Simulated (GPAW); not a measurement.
Planning a run of GPAW 26.7.0 on CuCl (Nantokite). The input:

```python
import json
import numpy as np
from gpaw.mpi import world
from gpaw.response.g0w0 import G0W0

gw = G0W0('full.gpw',
    filename='gw',
    kpts=[0],
    bands=(7, 11),
    ecut=105,
    nbands=96,
    integrate_gamma='WS',
    ppa=True,
    xc='rALDA',
    fxc_mode='GWG')
gw.calculate()
res = {mode: {k: v for k, v in r.items() if k != 'sigma_eskwn'}
       for mode, r in gw.all_results.items()}

if world.rank == 0:
    with open('result.json', 'w') as f:
        json.dump(res, f, default=lambda x: x.tolist())
```

The database entry behind the starting cell differs from later determinations by our own check (0.1 to 0.3 % short, probably kX units), so it need not match the best structure at ambient conditions.

```sh
mpirun -n 4 gpaw python run.py
```

The stored states that it reads are on a 6×6×6 mesh. It takes space group F-43m (No. 216, cubic). Conventional cell: a = 5.406 Å, b = 5.406 Å, c = 5.406 Å, α = 90.00°, β = 90.00°, γ = 90.00°. Nearest to Cu lie 4 Cl at 2.34 Å. Nearest to Cl lie 4 Cu at 2.34 Å. Farther neighbours and most contacts between anions are not listed.

**Question.** How long will it take on 4 MPI ranks of AMD EPYC 9R45, shared host, and how much memory?

It took 1.7 min; on shared hardware allow 51 s to 3.4 min. Peak host memory was 2.4 GiB.

The screening grows as filled bands × empty bands × pairs of k points, times the square of the screening basis for the matrix.

[Paths, hosts, dates, memory and timing lines, banners, echoed tables and standing remarks are left out of the program output.]

[Logs are printed without paths, hosts, clocks, repeated set-up lines and the standing remarks that a program may print on its own settings, such as how far it seeks lower states.]

[Runs of the session that timed out or met a known fault of the program may be left out.]

[Hosts, paths, dates, database ids (printed as entryN), source tags and the programs' standing remarks are cut or masked in the printed files.]
